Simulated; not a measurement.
# Charge state +1 of H_O in MgO (Fm-3m), part 2 of 2

One charge state (+1) of a hydrogen on a lattice site in MgO (Fm-3m), run in a cell of 64 host atoms with 1 O taken out and 1 H put in.

Plane-wave PAW DFT, PBE; relaxation and single points of a defect supercell at fixed charge in a uniform background.

So far: The starting structure; Geometry, PBE.

**3. Levels and charges at this geometry**

Level of this step: plane-wave PAW DFT, PBE; single point of a charged defect supercell on the structure relaxed with PBE.

This run also reports how far each state near the gap is spread.

Input file qp1.point/input.yaml:

```yaml
crystal:
  checkpoint: "../qp1.relax_smeared.run"
  host: checkpoint
total_charge: 1
basis:
  ecutwfc: 420
  xc_grid: 2
hamiltonian:
  xc: pbe
kpoints:
  mp_grid: { grid: [1, 1, 1] }
scf:
  occupations: { method: fermi_dirac, width: 0.01 }
  max_iter: 60
output:
  forces: true
  eigenvalues: true
  charged_corrections:
    epsilon: 3.24
    static_epsilon: 11.19
    defect_position: [0.25, 0.5, 0.5]
  eigenstates: { localisation: true }
  populations: true
  band_densities: [{ bands: [v1, v1] }, { bands: [c1, c1] }]
  write_density: true
  write_potential: true
  volumetric_format: npy
checkpoint:
  read: "../qp1.relax_smeared.run"
  write: "../qp1.point.run"
  compress: false
  write_wavefunctions: false
  write_every: 100000
```

Launch:

```
dft run input.yaml --threads 4 --pin off --max-ram 7536MiB --backend cpu --events-out ev --progress --plain --runs-dir out
```

Numbers of over 12 decimals in the logs are rounded to 6 here.

What it wrote:

```text
[...]
Warning: at least one further symmetry operation maps every atom of the structure, as the run holds it, onto an atom to within 1.97e-5 (fractional), and is not used: to satisfy it, and what else the atoms miss by up to 2.00e-5, twice [...]
crystal.checkpoint: the structure is that of <dir>, a `relax` run, at its step 4: its result, under pbe at a charge of 1 e; 64 atoms read, 0 with a starting moment; crystal.structure_sha256 for this input is
[...]
Crystal: 64 atoms, lattice volume = 615.731 Å³
Basis set: ecut = 420 eV, 12053 PW (Γ), exchange–correlation on 120×120×120 points (8 copies of the dense FFT grid, shifted against one another)
Bands: 317, of which v1, the nominal top of the filled ones, is band 253 counted from 1 (252 counted from 0)
Symmetry: 1 space group operations
[...]
k-points: 1
[...]
Stability of the state it starts from, as read at its close in the unpolarized treatment: not read negative (Ritz values of 1 − χ₀K, real part plus size of imaginary part, from 0.82 to 1.3, by its mixing steps under no symmetry)
[...]
SCF iter   1: F=—  HF=-79268.279669 eV  |F-HF|=—  |Δ(HF+E_count)|=         —  Δρ=3.79e-6  dr2=3.97e-8  ethr=2.48e-11  ⟨swp⟩=3.0  Hψ=778  notcnv=0
[...]
SCF iter   2: F=-79268.279669 eV  HF=-79268.279669 eV  |F-HF|=3.06e-10  |Δ(HF+E_count)|=   1.87e-8  Δρ=1.39e-6  dr2=6.02e-9  ethr=7.85e-12  ⟨swp⟩=7.0  Hψ=1492  notcnv=0
SCF 1 converged in 2 iterations: F = -79268.279669 eV  dr2 = 6.02e-9
[...]
SCF converged after 2 iterations
Free energy (F): -79268.279669 eV
[...]
Internal energy: -79268.279669 eV  (E = F + TS)
E sigma→0 (E₀):  -79268.279669 eV
Fermi energy:    10.020827 eV
[...]
--- Forces (eV/Å), atoms counted from 1 ---
  atom   1  Mg    -0.00038089    -0.00000340     0.00035064
  atom   2  Mg    -0.00073012    -0.00064024    -0.00125368
  [... 9 atoms left out ...]
  atom  12  Mg    -0.00028922     0.00195527     0.00003600
  [... 6 atoms left out ...]
  atom  19  Mg     0.00064668     0.00018015     0.00217844
  [... 5 atoms left out ...]
  atom  25  Mg     0.00252060     0.00000082     0.00024461
  [... 1 atom left out ...]
  atom  27  Mg     0.00045949     0.00032233    -0.00234318
  atom  28  Mg    -0.00051604    -0.00259416     0.00014724
  atom  29  O      0.00091916    -0.00005887    -0.00095640
  atom  30  O      0.00090307    -0.00089160    -0.00021289
  atom  31  H     -0.00048100     0.00002179    -0.00019002
  atom  32  O     -0.00017136    -0.00098833    -0.00104724
  [... 24 atoms left out ...]
  atom  57  Mg    -0.00250094    -0.00031997    -0.00002264
  [... 7 atoms left out ...]
  max |Σ_I F_I| component: 3.93e-4 eV/Å
--- Charged-cell corrections in eV (Makov–Payne, q = +1.000 e, ε = 3.240 of the electrons, 11.190 with the ions) ---
[...]
E_corr1          = +0.741113  (monopole, q²α_M/2εL)
  F Makov-Payne    = n/a  (the rows are of the electrons' constant alone; dft place-levels tells what screens the charge)
[...]
--- Band table (eV) ---
[...]
--- Löwdin populations: 64 sites ---
  site symbol       q [e]
     0     Mg      8.4662
     1     Mg      8.4656
  [... 9 atoms left out ...]
    11     Mg      8.4738
  [... 6 atoms left out ...]
    18     Mg      8.4738
  [... 5 atoms left out ...]
    24     Mg      8.4738
  [... 1 atom left out ...]
    26     Mg      8.4738
    27     Mg      8.4738
    28      O      7.3790
    29      O      7.3790
    30      H      1.6477
    31      O      7.3790
  [... 24 atoms left out ...]
    56     Mg      8.4738
  [... 7 atoms left out ...]
  spilling = 0.009082 (of n_electrons = 506.000000)
--- Band densities, each state counted as filled ---
  window                                       electrons  max residual (eV)  cut levels
  bands: [v1, v1]                               2.000000            8.2e-10           1
  bands: [c1, c1]                               2.000000             3.1e-5           0
```

Wall time 1.5 s (4 threads of AMD EPYC 9R45 (Zen 5), shared host); peak memory 0.88 GiB; 4.6 s of CPU time.

From eigenstates.tsv, first k-point; energies on the run's zero. The participation number counts the atoms that a state is spread over, of 64; bands count from 0.

```csv
spin,band,energy (eV),occupation,participation,largest share on,share
both,247,7.128,2.00,19.0,O37,0.08
both,248,7.128,2.00,18.6,O45,0.09
both,249,7.128,2.00,16.1,O38,0.09
both,250,7.655,2.00,32.9,O39,0.04
both,251,7.655,2.00,32.8,O39,0.04
both,252,7.655,2.00,32.5,O55,0.04
both,253,12.376,0.00,63.1,H31,0.02
both,254,14.017,0.00,10.8,H31,0.25
both,255,14.018,0.00,11.1,H31,0.25
both,256,14.018,0.00,11.1,H31,0.25
both,257,15.439,0.00,42.2,O47,0.05
```

Under PBE at the zone centre alone, the highest filled state is spread over 32 of 64 atoms, and the lowest empty one, 4.72 eV above it, is spread over 63 of 64 atoms.

Valence electrons by atom (Löwdin), nearest atoms first, with the excess over far atoms of the same element, which can also hold differences between inequivalent host sites (the log counts sites from 0):

```csv
atom,distance from the centre (Å),electrons,excess
H31,0.01,1.648,-
Mg28,2.21,8.474,0.008
Mg25,2.22,8.474,0.008
Mg27,2.22,8.474,0.008
Mg19,2.22,8.474,0.008
Mg57,2.22,8.474,0.008
Mg12,2.23,8.474,0.008
O30,2.97,7.379,-0.001
```

Smooth density of the highest filled band in the ac plane at fractional y = 0.500, through the centre, with atoms of Mg and O and H within 0.45 Å of it.

Ten steps, logarithmic in the rise over the least value, from '0' (0.000 Å⁻³) to '9' (0.059 Å⁻³), each cell a mean:
```
001368985200001368974200
000246653100000245653100
210013321012210023321001
442001100134421001100013
874200000257752100000136
985200001369974200101358
874200001358974200001368
643100001235653100000246
321100000123331012220023
111000000011100135542001
000000000000000258874100
000000000000001369985200
000000000000001368974200
000000000000000246753100
221100000112220023431012
532100001134542001110135
863200001247874100000258
985200001368984200101368
985200001368863100100247
653100000246531000000024
321012210023310012210002
100134542001100134542000
001357874200000257864100
101479985200101369985201
```
Columns run along a (8.5 Å), rows up along c (8.5 Å). Atoms in or near the plane, at fractional coordinates: Mg at (0.00, 0.00), Mg at (0.25, 0.24), O at (0.00, 0.25), O at (0.25, 0.00), Mg at (0.99, 0.50), Mg at (0.25, 0.76), O at (0.00, 0.75), H at (0.25, 0.50), Mg at (0.50, 0.00), Mg at (0.75, 0.25), O at (0.50, 0.25), O at (0.75, 0.00), Mg at (0.51, 0.50), Mg at (0.75, 0.75) and more.

Smooth density of the lowest empty band in the ac plane at fractional y = 0.500, through the centre, with atoms of Mg and O and H within 0.45 Å of it.

Ten steps, logarithmic in the rise over the least value, from '_' (0.000 Å⁻³) to '@' (0.056 Å⁻³), each cell a mean:
```
==--==::--##%%**..------==----::--##%%**..------
--====--..====::::====------==--..--==::::------
::--====--....::--====--::::------::..::------::
::..--====--::--====::::::..::----------==--..::
##==..--------------..**%%**..::----------::--##
@@++..::::--==----::::##@@%%::::--====----..++@@
**--__::::......::....==##**..------==----::==##
::__......______....__..::::::====----====--..::
......______..____........--======------====--::
::::..__::====--..__..::----====::......--====--
::..__..==##%%**--____..------::::**##++..------
--____::**@@@@%%==..__..----::..==%%@@##::::::==
::____::++%%@@##==____..------..==##%%**..::----
::..____--++**++::__..::::--==--..--==::::--==--
::::..____::::..____..::::--====--::::--======--
____....________....____....--======--======::..
==::__::..____..::..__--++==..--==------==::::++
%%==..::::::--::::..::**@@##::::--====----..++%%
@@++..------==----::::##@@##::::----==----..++%%
++::::====--::--==--..--++--..------------::..==
..::======::::--====--::....--------::------::..
--======::::::..--====------==--::..::..::------
----==--::**##++..--==--------::::**##==..------
==----::==%%@@##::----====----..==%%@@**::::--==
```
Columns run along a (8.5 Å), rows up along c (8.5 Å). Atoms in or near the plane, at fractional coordinates: Mg at (0.00, 0.00), Mg at (0.25, 0.24), O at (0.00, 0.25), O at (0.25, 0.00), Mg at (0.99, 0.50), Mg at (0.25, 0.76), O at (0.00, 0.75), H at (0.25, 0.50), Mg at (0.50, 0.00), Mg at (0.75, 0.25), O at (0.50, 0.25), O at (0.75, 0.00), Mg at (0.51, 0.50), Mg at (0.75, 0.75) and more.

Valence density in the ac plane at fractional y = 0.500, through the centre, with atoms of Mg and O and H within 0.45 Å of it. It is the smooth field of the valence electrons, not physical close to the nuclei.

Ten steps, logarithmic in the rise over the least value, from '_' (0 e/Å³) to '@' (24 e/Å³), each cell a mean:
```
%%**....--****++::..--##%%**....==****++::..--##
==::____::====--..____--==::____::====--..__..--
..________..::..______....________..::..______..
--::..____::--..____..::::::______..::..____..::
++==::..::##%%++....--++++==::__::**##==....--++
##**--..==@@@@##::..==**##++::..==%%@@##::..==**
**++--..::##%%++....==****++::..--##%%**....--**
==--..____::--..__..::====--..____--==::____::==
::..________________....::..______....______....
..____________________......____..::--::..____..
##--______::::..____..++##**....--++**==::..--##
@@**..__..----::____::%%@@%%--::==**##++--..++@@
%%++____..::--::____::##%%##::..==****++::..==%%
==..______......______::==--__..::====--..__..==
..____________________....________......______..
--::..______________..----::..____....______..--
**==::....++**--__..--++**==::__::**##==....--++
##**--..--%%@@##....==**##++::..==%%@@##::..==**
**++--..--%%@@##....==****++::..--%%@@**....--**
==--..__..==++--____::--==--..____--==::____::--
....______......______......______....________..
::..____..::--::..____..::..____..::--::..____..
##==....--++++==::__::**##++__..--++++==::__::**
@@##::..==**##**--..==%%@@##....==**##++--..==%%
```
Columns run along a (8.5 Å), rows up along c (8.5 Å). Atoms in or near the plane, at fractional coordinates: Mg at (0.00, 0.00), Mg at (0.25, 0.24), O at (0.00, 0.25), O at (0.25, 0.00), Mg at (0.99, 0.50), Mg at (0.25, 0.76), O at (0.00, 0.75), H at (0.25, 0.50), Mg at (0.50, 0.00), Mg at (0.75, 0.25), O at (0.50, 0.25), O at (0.75, 0.00), Mg at (0.51, 0.50), Mg at (0.75, 0.75) and more.

From the caveats of place-levels on the PBE run of this state at the zone centre alone, each cut to its opening words:

- charge +1: it parts from the run at its places by a charge that spreads by about 3.4 Å along one vector (1.5 Å or more is wide), by its potential at epsilon 3.24, taken [...]
- charge +1: its only k-point is the zone centre, where a defect's energies can be off by tenths of an eV or more

**4. Results**

- charge: +1
- total moment: none, the run has no spin polarisation
- energy gained in the first finished relaxation of this state as set up: 1.49 eV, from the randomly displaced start
- largest displacement from the ideal sites: 0.09 Å
- neighbours of H31: Mg 2.22, Mg 2.22, Mg 2.22, Mg 2.22, Mg 2.22, Mg 2.22 Å
- move of H31 off its site: 0.00 Å
- highest filled state at the first k-point: spread over 32 of 64 atoms
- lowest empty state at the first k-point: 4.72 eV above it, spread over 63 of 64 atoms

At charge +1 the cell relaxes by 1.49 eV from its start (a figure that depends in part on that start) in its first finished relaxation; after the last one (PBE) atoms stand up to 0.09 Å from the ideal sites; at the first k-point the highest filled state is spread over 32 of 64 atoms and the lowest empty one lies 4.72 eV above it. place-levels (PBE) holds charge +1 at 0 μB. The energy fell by 1.492 eV from the randomly displaced start; against the sites as typed, Mg28 ends farthest off, by 0.09 Å, once the mean shift is taken out. Against a neutral run at the same places, place-levels reads the difference in charge as wide (3.37 Å where it is widest against the cell, wide from 1.47 Å); the carrier so read can be that of either run. Limits: sampling at the zone centre alone can move energies of charged and open-shell states by tenths of an eV or more in cells of this size; the images are only 8.5 Å apart; PBE makes the gap too small and tends to spread out bound carriers.

[Logs are printed without paths, hosts, clocks, repeated set-up lines and the standing remarks that a program may print on its own settings, such as how far it seeks lower states.]

[Hosts, paths, dates, database ids (printed as entryN), source tags and the programs' standing remarks are cut or masked in the printed files.]

[A defect's name tells the site on which it was built; relaxed atoms can leave that site.]

[For some hosts the program warned that the k-mesh of the response run may be too coarse for force constants and the static dielectric constant; such warnings are not shown here.]
